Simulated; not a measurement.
# TiO2 (Pbcn): Ti_i (6-fold void), q = 0

One charge state (0) of a self-interstitial in TiO2 (Pbcn), run in a cell of 96 host atoms with 1 Ti put in.

Main program and level: unnamed code; plane-wave PAW DFT, r2SCAN and PBEsol; relaxation and single points of a defect supercell.

Most raw output is cut from this account.

## (1) Set-up

The cell holds 97 atoms: 33 Ti and 64 O. Cell: a = 9.092 Å, b = 11.028 Å, c = 9.789 Å, α = 90.0°, β = 90.0°, γ = 90.0°. It derives from TiO2 (space group Pbcn). Nearest the centre at fractional (0.000, 0.309, 0.375): Ti97 at 0.00 Å, O57 at 1.97 Å, O12 at 1.97 Å, O55 at 1.97 Å, O6 at 1.97 Å, O65 at 2.04 Å, O8 at 2.04 Å, Ti1 at 2.30 Å.

Known beforehand: the electronic dielectric constant, (8.12, 6.56, 7.66), and the static one, (96.87, 32.60, 88.34), computed on the host (DFPT, PBEsol, on the r2SCAN cell), and a cell off the functional's own equilibrium shifts the ionic part.

The cell's shortest repeat is 9.1 Å.

Spin is on, and the cell's moment is fixed at 2 μB.

## (2) Relaxation, r2SCAN

Each atom starts 0.05 Å or so off its site in a random direction: a symmetric start keeps its symmetry, and would miss off-centre moves and Jahn–Teller distortions. Forces are taken at one point at (¼, ¼, ¼). The moment is locked at 2 μB to get this spin state; other moments, where tried, are runs of their own.

q0_M2.relax/input.yaml reads:

```yaml
crystal:
  lattice:
    - [4.54609151, 0.0, 0.0]
    - [0.0, 5.51384227, 0.0]
    - [0.0, 0.0, 4.89463554]
  atoms:
    - { symbol: Ti, position: [0.5, 0.67581718, 0.75] }
    - { symbol: Ti, position: [0.0, 0.82418282, 0.25] }
    - { symbol: Ti, position: [0.5, 0.32418282, 0.25] }
    - { symbol: Ti, position: [0.0, 0.17581718, 0.75] }
    - { symbol: O, position: [0.72887119, 0.61816223, 0.08083418] }
    - { symbol: O, position: [0.22887119, 0.88183777, 0.91916582] }
    - { symbol: O, position: [0.77112881, 0.88183777, 0.58083418] }
    - { symbol: O, position: [0.27112881, 0.61816223, 0.41916582] }
    - { symbol: O, position: [0.72887119, 0.38183777, 0.58083418] }
    - { symbol: O, position: [0.22887119, 0.11816223, 0.41916582] }
    - { symbol: O, position: [0.77112881, 0.11816223, 0.08083418] }
    - { symbol: O, position: [0.27112881, 0.38183777, 0.91916582] }
  supercell: [2, 2, 2]
  defects: [{ interstitial: { symbol: Ti, position: [0.0, 0.308589, 0.375] } }]
basis:
  ecutwfc: 500
  xc_grid: 2
hamiltonian:
  xc: r2scan
  pseudopotentials: { kind: paw, paw: { folder: soft_1 } }
kpoints:
  mp_grid: { grid: [1, 1, 1], shift: [0.25, 0.25, 0.25] }
magnetization:
  spin_polarized: true
  initial_magnetization: 2
  spin_locking: { lock_magnetization: hard }
scf:
  occupations: { method: fixed }
  max_iter: 100
output:
  forces: true
  charged_corrections: { epsilon: [8.12, 6.56, 7.66], static_epsilon: [96.87, 32.6, 88.34] }
relax:
  f_tol: 0.02
  max_steps: 80
  random_displacement: { amplitude: 0.05, seed: 7650 }
checkpoint:
  write: "../q0_M2.relax.run"
  compress: false
  write_wavefunctions: true
  write_every: 100000
```

Command:

```sh
$ dft run input.yaml --threads 32 --pin off --max-ram 56524MiB --backend cuda --events-out ev --progress --plain --runs-dir out --max-vram 78GiB
```

Wall time 20 s (1 × NVIDIA GB200 with 32 threads of Arm Neoverse V2, shared host); peak memory 2.9 GiB.

The steps of the relaxation:

| step | energy less that of the first step (eV) | largest force component (eV/Å) |
| --- | --- | --- |
| 1 | 0.0000 | 6.1627 |
| 2 | -3.2489 | 2.6185 |
| 3 | -4.1575 | 0.4886 |
| 4 | -4.1961 | 0.4379 |
| 5 | -4.2760 | 0.1496 |
| 6 | -4.2329 | 0.5733 |
| 7 | -4.2780 | 0.1967 |
| 8 | -4.2883 | 0.0362 |
| 9 | -4.2890 | 0.0418 |
| 10 | -4.2898 | 0.0106 |

Relaxation step 6 was tried and not accepted.

The atoms that moved most (Å, from the sites as typed, ahead of the random displacement, the mean shift of all atoms taken out):

```csv
atom,dx,dy,dz,length
Ti4,-0.002,-0.266,0.001,0.266
Ti49,-0.249,-0.059,-0.034,0.258
Ti1,0.247,-0.053,0.029,0.255
Ti2,-0.027,0.116,-0.097,0.154
Ti14,0.028,0.107,0.081,0.137
Ti50,-0.037,0.049,-0.066,0.091
O56,-0.069,-0.015,-0.057,0.091
O17,0.071,-0.017,0.051,0.089
```

The largest force component ends at 0.0106 eV/Å, within the tolerance of 0.02 eV/Å. The energy fell by 4.29 eV, counted from the randomly displaced start.

Neighbours of Ti97 at the end:

```csv
atom,distance (Å)
O12,1.966
O57,1.970
O55,1.980
O6,1.985
O8,1.999
O65,1.999
Ti1,2.538
Ti49,2.539
```

## (3) Single point on the relaxed structure

Defect states can disperse in a cell of this size, so the energy is taken again at a 2×2×2 shifted mesh, on the relaxed structure. This run also reports how far each state near the gap is spread, and the spin density at the nuclei.

The sampling is now a 2×2×2 shifted mesh.

q0_M2.point/input.yaml reads:

```yaml
crystal:
  checkpoint: "../q0_M2.relax.run"
  host: checkpoint
basis:
  ecutwfc: 500
  xc_grid: 2
hamiltonian:
  xc: r2scan
  pseudopotentials: { kind: paw, paw: { folder: soft_1 } }
kpoints:
  mp_grid: { grid: [2, 2, 2], shift: [0.5, 0.5, 0.5] }
magnetization:
  spin_polarized: true
  initial_magnetization: 2
  spin_locking: { lock_magnetization: hard }
scf:
  occupations: { method: fermi_dirac, width: 0.01 }
  max_iter: 100
output:
  forces: true
  eigenvalues: true
  charged_corrections:
    epsilon: [8.12, 6.56, 7.66]
    static_epsilon: [96.87, 32.6, 88.34]
    defect_position: [0.0, 0.308589, 0.375]
  eigenstates: { localisation: true }
  populations: true
  efg: {}
  band_densities: [{ bands: [v1, v1] }, { bands: [c1, c1] }]
  write_density: true
  write_potential: true
  volumetric_format: npy
checkpoint:
  read: "../q0_M2.relax.run"
  write: "../q0_M2.point.run"
  compress: false
  write_wavefunctions: false
  write_every: 100000
```

It took 14 s on 1 × NVIDIA GB200 with 32 threads; peak memory 3.5 GiB.

Under r2SCAN at a 2×2×2 shifted mesh the largest force component on this structure is 0.07 eV/Å.

From eigenstates.tsv, first k-point; energies on the run's zero. The participation number counts the atoms that a state is spread over, of 97; bands count from 0.

| spin | band | energy (eV) | occupation | participation | largest share on | share |
| --- | --- | --- | --- | --- | --- | --- |
| down | 383 | 8.592 | 1.00 | 48.4 | O24 | 0.05 |
| down | 384 | 8.609 | 1.00 | 46.0 | O53 | 0.05 |
| down | 385 | 8.635 | 1.00 | 48.8 | O31 | 0.04 |
| down | 386 | 8.643 | 1.00 | 39.9 | O43 | 0.05 |
| down | 387 | 8.720 | 1.00 | 55.9 | O82 | 0.03 |
| down | 388 | 11.514 | 1.00 | 10.5 | Ti97 | 0.23 |
| down | 389 | 12.078 | 0.00 | 29.6 | Ti85 | 0.07 |
| down | 390 | 12.099 | 0.00 | 27.4 | Ti26 | 0.08 |
| down | 391 | 12.139 | 0.00 | 36.4 | Ti50 | 0.07 |
| down | 392 | 12.147 | 0.00 | 39.6 | Ti27 | 0.06 |
| down | 393 | 12.184 | 0.00 | 31.8 | Ti3 | 0.07 |
| up | 385 | 8.636 | 1.00 | 49.5 | O31 | 0.04 |
| up | 386 | 8.645 | 1.00 | 40.6 | O43 | 0.05 |
| up | 387 | 8.723 | 1.00 | 56.0 | O82 | 0.03 |
| up | 388 | 11.309 | 1.00 | 9.8 | Ti97 | 0.21 |
| up | 389 | 11.663 | 1.00 | 11.7 | Ti97 | 0.17 |
| up | 390 | 11.946 | 0.99 | 16.1 | Ti2 | 0.14 |
| up | 391 | 12.046 | 0.01 | 30.5 | Ti38 | 0.07 |
| up | 392 | 12.064 | 0.00 | 32.7 | Ti74 | 0.07 |
| up | 393 | 12.105 | 0.00 | 37.5 | Ti52 | 0.05 |
| up | 394 | 12.132 | 0.00 | 33.2 | Ti88 | 0.08 |
| up | 395 | 12.152 | 0.00 | 38.7 | Ti3 | 0.05 |

Under r2SCAN at the first k-point of a 2×2×2 shifted mesh, the highest filled state is spin up, spread over 16 of 97 atoms, and the lowest empty one, 0.10 eV above it, is spin up, spread over 30 of 97 atoms.

The largest moments in the atoms' spheres: Ti4 0.29, Ti2 0.24, Ti14 0.22, Ti97 0.16, Ti40 0.13, Ti39 0.03 μB.

Contact couplings A = (2/3) μ0 ge μB gN μN ρs / (2S h), for each element's most abundant magnetic isotope:

```
atom  isotope  distance from the centre (Å)  contact spin density (e/Å³)  A (MHz)
 Ti4     47Ti                          2.70                       -0.383      7.2
 Ti2     47Ti                          2.84                       -0.314      5.9
Ti14     47Ti                          2.82                       -0.302      5.6
Ti97     47Ti                          0.03                       -0.275      5.1
Ti40     47Ti                          5.77                       -0.161      3.0
 O24      17O                          4.44                       0.0250     -1.1
 O69      17O                          4.43                       0.0243     -1.1
 O65      17O                          2.00                      -0.0230      1.0
 O53      17O                          3.51                      -0.0211      0.9
 O93      17O                          5.99                      -0.0203      0.9
```

## (4) Single point on the relaxed structure, PBEsol

PBEsol on the same structure is run to see how far the result rests on the functional, though not on the errors that semilocal functionals share; the sampling changes too, to one point at (¼, ¼, ¼), so differences hold both changes. This run also reports how far each state near the gap is spread, and the spin density at the nuclei.

The sampling is now one point at (¼, ¼, ¼).

q0_M2.pbesol/input.yaml, as its differences from q0_M2.point/input.yaml of step 3:

```diff
@@ -4,9 +4,9 @@
 basis:
-  ecutwfc: 500
+  ecutwfc: 420
   xc_grid: 2
 hamiltonian:
-  xc: r2scan
-  pseudopotentials: { kind: paw, paw: { folder: soft_1 } }
+  xc: pbesol
+  pseudopotentials: { kind: paw, paw: { folder: soft_1 }, xc_functional: pbe }
 kpoints:
-  mp_grid: { grid: [2, 2, 2], shift: [0.5, 0.5, 0.5] }
+  mp_grid: { grid: [1, 1, 1], shift: [0.25, 0.25, 0.25] }
 magnetization:
@@ -33,4 +33,3 @@
 checkpoint:
-  read: "../q0_M2.relax.run"
-  write: "../q0_M2.point.run"
+  write: "../q0_M2.pbesol.run"
   compress: false
```

Wall time 7.1 s (1 × NVIDIA GB200 with 32 threads); peak memory 2 GiB; 73 s of CPU time.

Under PBEsol at one point at (¼, ¼, ¼) the largest force component on this structure is 0.23 eV/Å, so it isn't at rest in these settings.

Under PBEsol at one point at (¼, ¼, ¼), the highest filled state is spin up, spread over 28 of 97 atoms, and the lowest empty one, 0.06 eV above it, is spin up, spread over 33 of 97 atoms.

The largest moments in the atoms' spheres: Ti4 0.23, Ti97 0.19, Ti2 0.15, Ti14 0.14, Ti40 0.11, Ti15 0.03 μB.

Contact couplings A = (2/3) μ0 ge μB gN μN ρs / (2S h), for each element's most abundant magnetic isotope:

```csv
atom,isotope,distance from the centre (Å),contact spin density (e/Å³),A (MHz)
Ti4,47Ti,2.70,-0.274,5.1
Ti97,47Ti,0.03,-0.208,3.9
Ti2,47Ti,2.84,-0.135,2.5
Ti14,47Ti,2.82,-0.118,2.2
Ti3,47Ti,3.70,0.0942,-1.8
```

From the caveats of place-levels on the r2SCAN run of this state at a 2×2×2 shifted mesh, each cut to its opening words:

- charge 0 (2 μB): its displacements don't fall off away from the defect: farther atoms stand 0.015 Å off the host's places
- charge 0 (2 μB): flagged: stability check not made

## (5) What came out

```
charge                                                                     : 0
total moment                                                               : 2.00 μB, locked in the input
energy gained in the first finished relaxation of this state as set up     : 4.29 eV, from the start as set up
largest displacement from the places given at the start (r2SCAN)           : 0.27 Å
neighbours of Ti97 (r2SCAN)                                                : O 1.97, O 1.97, O 1.98, O 1.98, O 2.00, O 2.00 Å
highest filled state at the first k-point (r2SCAN, 2×2×2 shifted mesh)     : spin up, spread over 16 of 97 atoms
lowest empty state at the first k-point (r2SCAN, 2×2×2 shifted mesh)       : 0.10 eV above it, spin up, spread over 30 of 97 atoms
largest moment in an atom's sphere (r2SCAN, 2×2×2 shifted mesh)            : 0.29 μB on Ti4
largest contact hyperfine coupling (r2SCAN, 2×2×2 shifted mesh)            : 7.2 MHz (47Ti, Ti4)
highest filled state at the first k-point (PBEsol, one point at (¼, ¼, ¼)) : spin up, spread over 28 of 97 atoms
lowest empty state at the first k-point (PBEsol, one point at (¼, ¼, ¼))   : 0.06 eV above it, spin up, spread over 33 of 97 atoms
largest moment in an atom's sphere (PBEsol, one point at (¼, ¼, ¼))        : 0.23 μB on Ti4
```

At charge 0 the cell relaxes by 4.29 eV from its start (a figure that depends in part on that start) in its first finished relaxation; after the last one (r2SCAN) atoms stand up to 0.27 Å from the places given at the start; at the first k-point (r2SCAN, 2×2×2 shifted mesh) the highest filled state is spread over 16 of 97 atoms and the lowest empty one lies 0.10 eV above it. place-levels (r2SCAN) holds charge 0 at 2 μB (lowest) and 0 μB (0.08 eV over the lowest), and puts (+1/0) at 3.09 eV above the valence top, with a gap of 3.05 eV. The energy fell by 4.290 eV from the randomly displaced start; against the sites as typed, Ti4 ends farthest off, by 0.27 Å, once the mean shift is taken out. Under PBEsol the spin or a carrier reads as spread out; as far as it is, those hyperfine couplings shrink as the cell grows and aren't those of a centre alone. What this leaves open (r2SCAN results): r2SCAN makes the gap too small and tends to spread out bound carriers.

[Logs are printed without paths, hosts, clocks, repeated set-up lines and the standing remarks that a program may print on its own settings, such as how far it seeks lower states.]

[Hosts, paths, dates, database ids (printed as entryN), source tags and the programs' standing remarks are cut or masked in the printed files.]

[A defect's name tells the site on which it was built; relaxed atoms can leave that site.]

[For some hosts the program warned that the k-mesh of the response run may be too coarse for force constants and the static dielectric constant; such warnings are not shown here.]
